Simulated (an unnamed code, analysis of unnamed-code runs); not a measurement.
**Can an added hole hop between Br atoms in LaBr3 (P6_3/m)?**

Question: does an added hole stay on the Br atom where it is started in LaBr3 (P6_3/m), and if so, how high is the barrier for a hop to another Br site nearby? Model: a cell of 72 host atoms.

Program: the unnamed code. Level of theory: plane-wave PAW DFT, PBEsol+U; relaxation of all atoms of a supercell at fixed charge in a uniform background; PAW set soft_1. Results are calculated unless marked as measured.

### Step 1. The structure

The cell holds 72 atoms: 18 La and 54 Br. Its edges and angles: a = 13.725 Å, b = 13.725 Å, c = 13.354 Å, α = 90.0°, β = 90.0°, γ = 120.0°. It derives from LaBr3 (space group P6_3/m). Nearest the centre at fractional (0.595, 0.491, 0.583): La27 at 2.11 Å, Br71 at 2.23 Å, Br47 at 2.23 Å, Br44 at 2.75 Å, Br42 at 2.78 Å, Br32 at 2.78 Å, La53 at 3.84 Å, La29 at 3.84 Å.

Hubbard terms: Br p 6.0 eV. They were chosen, not fitted, to curb self-interaction in the shells named, the trial site's among them. The two sites are Br47 and Br71. The cell's shortest repeat is 13.4 Å.

### Step 2. The cell without the carrier

The neutral cell is relaxed first, from small random displacements, so that bond lengths and moments with the carrier can be set beside those of a relaxed cell without it.

Input file neutral.relax/input.yaml:

```yaml
crystal:
  lattice:
    - [11.88624184, 6.86252498, 0.0]
    - [-11.88624189, 6.8625249, 0.0]
    - [0.0, 0.0, 13.35366085]
  atoms:
    - { symbol: La, position: [0.0, 0.333333, 0.25] }
    - { symbol: La, position: [0.333333, 0.0, 0.25] }
    - { symbol: La, position: [0.666667, 0.666667, 0.25] }
    - { symbol: La, position: [0.0, 0.666667, 0.083333] }
    - { symbol: La, position: [0.333333, 0.333333, 0.083333] }
    - { symbol: La, position: [0.666667, 0.0, 0.083333] }
    - { symbol: Br, position: [0.104732, 0.595307, 0.25] }
    - { symbol: Br, position: [0.438066, 0.261974, 0.25] }
    - { symbol: Br, position: [0.771399, 0.928641, 0.25] }
    - { symbol: Br, position: [0.176092, 0.438066, 0.083333] }
    - { symbol: Br, position: [0.509425, 0.104732, 0.083333] }
    - { symbol: Br, position: [0.842759, 0.771399, 0.083333] }
    - { symbol: Br, position: [0.228601, 0.071359, 0.083333] }
    - { symbol: Br, position: [0.561934, 0.738026, 0.083333] }
    - { symbol: Br, position: [0.895268, 0.404693, 0.083333] }
    - { symbol: Br, position: [0.157241, 0.228601, 0.25] }
    - { symbol: Br, position: [0.490575, 0.895268, 0.25] }
    - { symbol: Br, position: [0.823908, 0.561934, 0.25] }
    - { symbol: Br, position: [0.071359, 0.842759, 0.25] }
    - { symbol: Br, position: [0.404693, 0.509425, 0.25] }
    - { symbol: Br, position: [0.738026, 0.176092, 0.25] }
    - { symbol: Br, position: [0.261974, 0.823908, 0.083333] }
    - { symbol: Br, position: [0.595307, 0.490575, 0.083333] }
    - { symbol: Br, position: [0.928641, 0.157241, 0.083333] }
    - { symbol: La, position: [0.0, 0.333333, 0.583333] }
    - { symbol: La, position: [0.333333, 0.0, 0.583333] }
    - { symbol: La, position: [0.666667, 0.666667, 0.583333] }
    - { symbol: La, position: [0.0, 0.666667, 0.416667] }
    - { symbol: La, position: [0.333333, 0.333333, 0.416667] }
    - { symbol: La, position: [0.666667, 0.0, 0.416667] }
    - { symbol: Br, position: [0.104732, 0.595307, 0.583333] }
    - { symbol: Br, position: [0.438066, 0.261974, 0.583333] }
    - { symbol: Br, position: [0.771399, 0.928641, 0.583333] }
    - { symbol: Br, position: [0.176092, 0.438066, 0.416667] }
    - { symbol: Br, position: [0.509425, 0.104732, 0.416667] }
    - { symbol: Br, position: [0.842759, 0.771399, 0.416667] }
    - { symbol: Br, position: [0.228601, 0.071359, 0.416667] }
    - { symbol: Br, position: [0.561934, 0.738026, 0.416667] }
    - { symbol: Br, position: [0.895268, 0.404693, 0.416667] }
    - { symbol: Br, position: [0.157241, 0.228601, 0.583333] }
    - { symbol: Br, position: [0.490575, 0.895268, 0.583333] }
    - { symbol: Br, position: [0.823908, 0.561934, 0.583333] }
    - { symbol: Br, position: [0.071359, 0.842759, 0.583333] }
    - { symbol: Br, position: [0.404693, 0.509425, 0.583333] }
    - { symbol: Br, position: [0.738026, 0.176092, 0.583333] }
    - { symbol: Br, position: [0.261974, 0.823908, 0.416667] }
    - { symbol: Br, position: [0.595307, 0.490575, 0.416667] }
    - { symbol: Br, position: [0.928641, 0.157241, 0.416667] }
    - { symbol: La, position: [0.0, 0.333333, 0.916667] }
    - { symbol: La, position: [0.333333, 0.0, 0.916667] }
    - { symbol: La, position: [0.666667, 0.666667, 0.916667] }
    - { symbol: La, position: [0.0, 0.666667, 0.75] }
    - { symbol: La, position: [0.333333, 0.333333, 0.75] }
    - { symbol: La, position: [0.666667, 0.0, 0.75] }
    - { symbol: Br, position: [0.104732, 0.595307, 0.916667] }
    - { symbol: Br, position: [0.438066, 0.261974, 0.916667] }
    - { symbol: Br, position: [0.771399, 0.928641, 0.916667] }
    - { symbol: Br, position: [0.176092, 0.438066, 0.75] }
    - { symbol: Br, position: [0.509425, 0.104732, 0.75] }
    - { symbol: Br, position: [0.842759, 0.771399, 0.75] }
    - { symbol: Br, position: [0.228601, 0.071359, 0.75] }
    - { symbol: Br, position: [0.561934, 0.738026, 0.75] }
    - { symbol: Br, position: [0.895268, 0.404693, 0.75] }
    - { symbol: Br, position: [0.157241, 0.228601, 0.916667] }
    - { symbol: Br, position: [0.490575, 0.895268, 0.916667] }
    - { symbol: Br, position: [0.823908, 0.561934, 0.916667] }
    - { symbol: Br, position: [0.071359, 0.842759, 0.916667] }
    - { symbol: Br, position: [0.404693, 0.509425, 0.916667] }
    - { symbol: Br, position: [0.738026, 0.176092, 0.916667] }
    - { symbol: Br, position: [0.261974, 0.823908, 0.75] }
    - { symbol: Br, position: [0.595307, 0.490575, 0.75] }
    - { symbol: Br, position: [0.928641, 0.157241, 0.75] }
basis:
  ecutwfc: 420
  xc_grid: 2
hamiltonian:
  xc: pbesol
  hubbard:
    sites: [{ species: Br, l: p, u_eff: 6.0 }]
    projectors: ortho-atomic
  pseudopotentials: { kind: paw, paw: { folder: soft_1 }, xc_functional: pbe }
kpoints:
  mp_grid: { grid: [1, 1, 1] }
scf:
  occupations: { method: fermi_dirac, width: 0.01 }
  max_iter: 120
  lower_state_search: "off"
output:
  forces: true
relax:
  f_tol: 0.02
  max_steps: 70
  random_displacement: { amplitude: 0.04, seed: 3152 }
checkpoint:
  write: "../neutral.relax.run"
  compress: false
  write_wavefunctions: true
  write_every: 100000
```

Command:

```bash
dft run input.yaml --threads 4 --pin off --max-ram 17899MiB --backend cpu --events-out ev --progress --plain --runs-dir out
```

Numbers of over 12 decimals in the logs are rounded to 6 here.

What it wrote:

```text
[... repeated set-up lines and file paths are left out, and long positions are rounded to six places ...]
Engine: dft, aarch64-unknown-linux-gnu
Pseudopotentials: kind: paw
Pseudopotential: La, paw, valence charge 11, recommended cutoff 420 eV (normal), soft_1/La.paw
Pseudopotential: Br, paw, valence charge 7, recommended cutoff 420 eV (normal), soft_1/Br.paw
Functional definition: PBEsol
  exchange = pbesol_x
  correlation = pbesol_c
Crystal: 72 atoms, lattice volume = 2178.506 Å³
Basis set: ecut = 420 eV, 42501 PW (Γ), exchange–correlation on 192×192×180 points (8 copies of the dense FFT grid, shifted against one another)
Bands: 360, of which v1, the nominal top of the filled ones, is band 288 counted from 1 (287 counted from 0)
Symmetry: 1 space group operations
k-points: 1
Non-local potential: La, projectors of the file, l = 0: 3, l = 1: 2, l = 2: 2, l = 3: 3
Non-local potential: Br, projectors of the file, l = 0: 2, l = 1: 2, l = 2: 2
PAW form: soft (Blöchl's): semilocal exchange-correlation on the pseudo side does not see the compensation charge
PAW frozen core: La, regenerated for the run's functional, and the local potential with it (the file was generated under x = pbe(κ = 0.804, μ = 0.219515), c = pbe(β = 0.066725))
PAW frozen core: Br, regenerated for the run's functional, and the local potential with it (the file was generated under x = pbe(κ = 0.804, μ = 0.219515), c = pbe(β = 0.066725))
PAW one-centre angular grid: La, 590 points (default); XC on 64 Gauss nodes
PAW one-centre angular grid: Br, 110 points (default); XC on 64 Gauss nodes
[...]
atom  42  Br    -0.00323955     0.00490838    -0.00024822
  [... 1 atom left out ...]
  atom  44  Br     0.00396571    -0.00213956    -0.00340369
  [... 2 atoms left out ...]
  atom  47  Br    -0.00520991    -0.00016854     0.00045830
  [... 5 atoms left out ...]
  atom  53  La     0.00017161    -0.00039469     0.00910275
  [... 6 atoms left out ...]
  atom  60  Br     0.00459228     0.00185334     0.00225545
  [... 10 atoms left out ...]
  atom  71  Br    -0.00171130    -0.00168554     0.00057642
  [... 1 atom left out ...]
  max |Σ_I F_I| component: 7.79e-5 eV/Å
--- Band table (eV) ---
  k-point 0: bands = ["-28.0883", "-28.0836", "-28.0829", "-28.0785", [... 352 left out ...] "6.5210", "6.5284", "6.5303", "6.5303"]
Occupation matrices written to <dir>
--- Relaxed structure (4 steps of the walk, 4 accepted, 0 SCFs on fresh bases) ---
  F+E_penalty+E_count = -258732.47552837 eV   max|allowed force component| = 9.103e-3 eV/Å
  atoms:
    - { symbol: La, position: [4.208042327874528e-5, 0.333573, 0.250280] }
    - { symbol: La, position: [0.333477, 0.000147, 0.250326] }
[...]
- { symbol: La, position: [0.666773, 0.666694, 0.583557] }
    [... 1 atom left out ...]
    - { symbol: La, position: [0.333372, 0.333342, 0.417021] }
[...]
- { symbol: Br, position: [0.440729, 0.263159, 0.583620] }
[...]
- { symbol: Br, position: [0.844368, 0.773906, 0.416910] }
[...]
- { symbol: Br, position: [0.822491, 0.559527, 0.583673] }
    [... 1 atom left out ...]
    - { symbol: Br, position: [0.403849, 0.511074, 0.583667] }
    [... 2 atoms left out ...]
    - { symbol: Br, position: [0.596389, 0.489156, 0.416898] }
    [... 5 atoms left out ...]
    - { symbol: La, position: [0.333534, 0.333536, 0.750237] }
    [... 6 atoms left out ...]
    - { symbol: Br, position: [0.844255, 0.773914, 0.750184] }
    [... 10 atoms left out ...]
    - { symbol: Br, position: [0.596423, 0.489265, 0.750313] }
    [... 1 atom left out ...]
[key lines of the parts left out:]
SCF converged after 3 iterations
Free energy (F): -258732.475528 eV
Fermi energy:    4.545322 eV
```

Run time: 1.7 min. Hardware: 4 threads of Arm Neoverse V2, shared host; peak memory 2.7 GiB; 6.7 min of CPU time.

The largest displacement from an ideal site is 0.032 Å.

(Part 1 of 3 ends here.)

[Logs are printed without paths, hosts, clocks, repeated set-up lines and the standing remarks that a program may print on its own settings, such as how far it seeks lower states.]

[Hosts, paths, dates, database ids (printed as entryN), source tags and the programs' standing remarks are cut or masked in the printed files.]
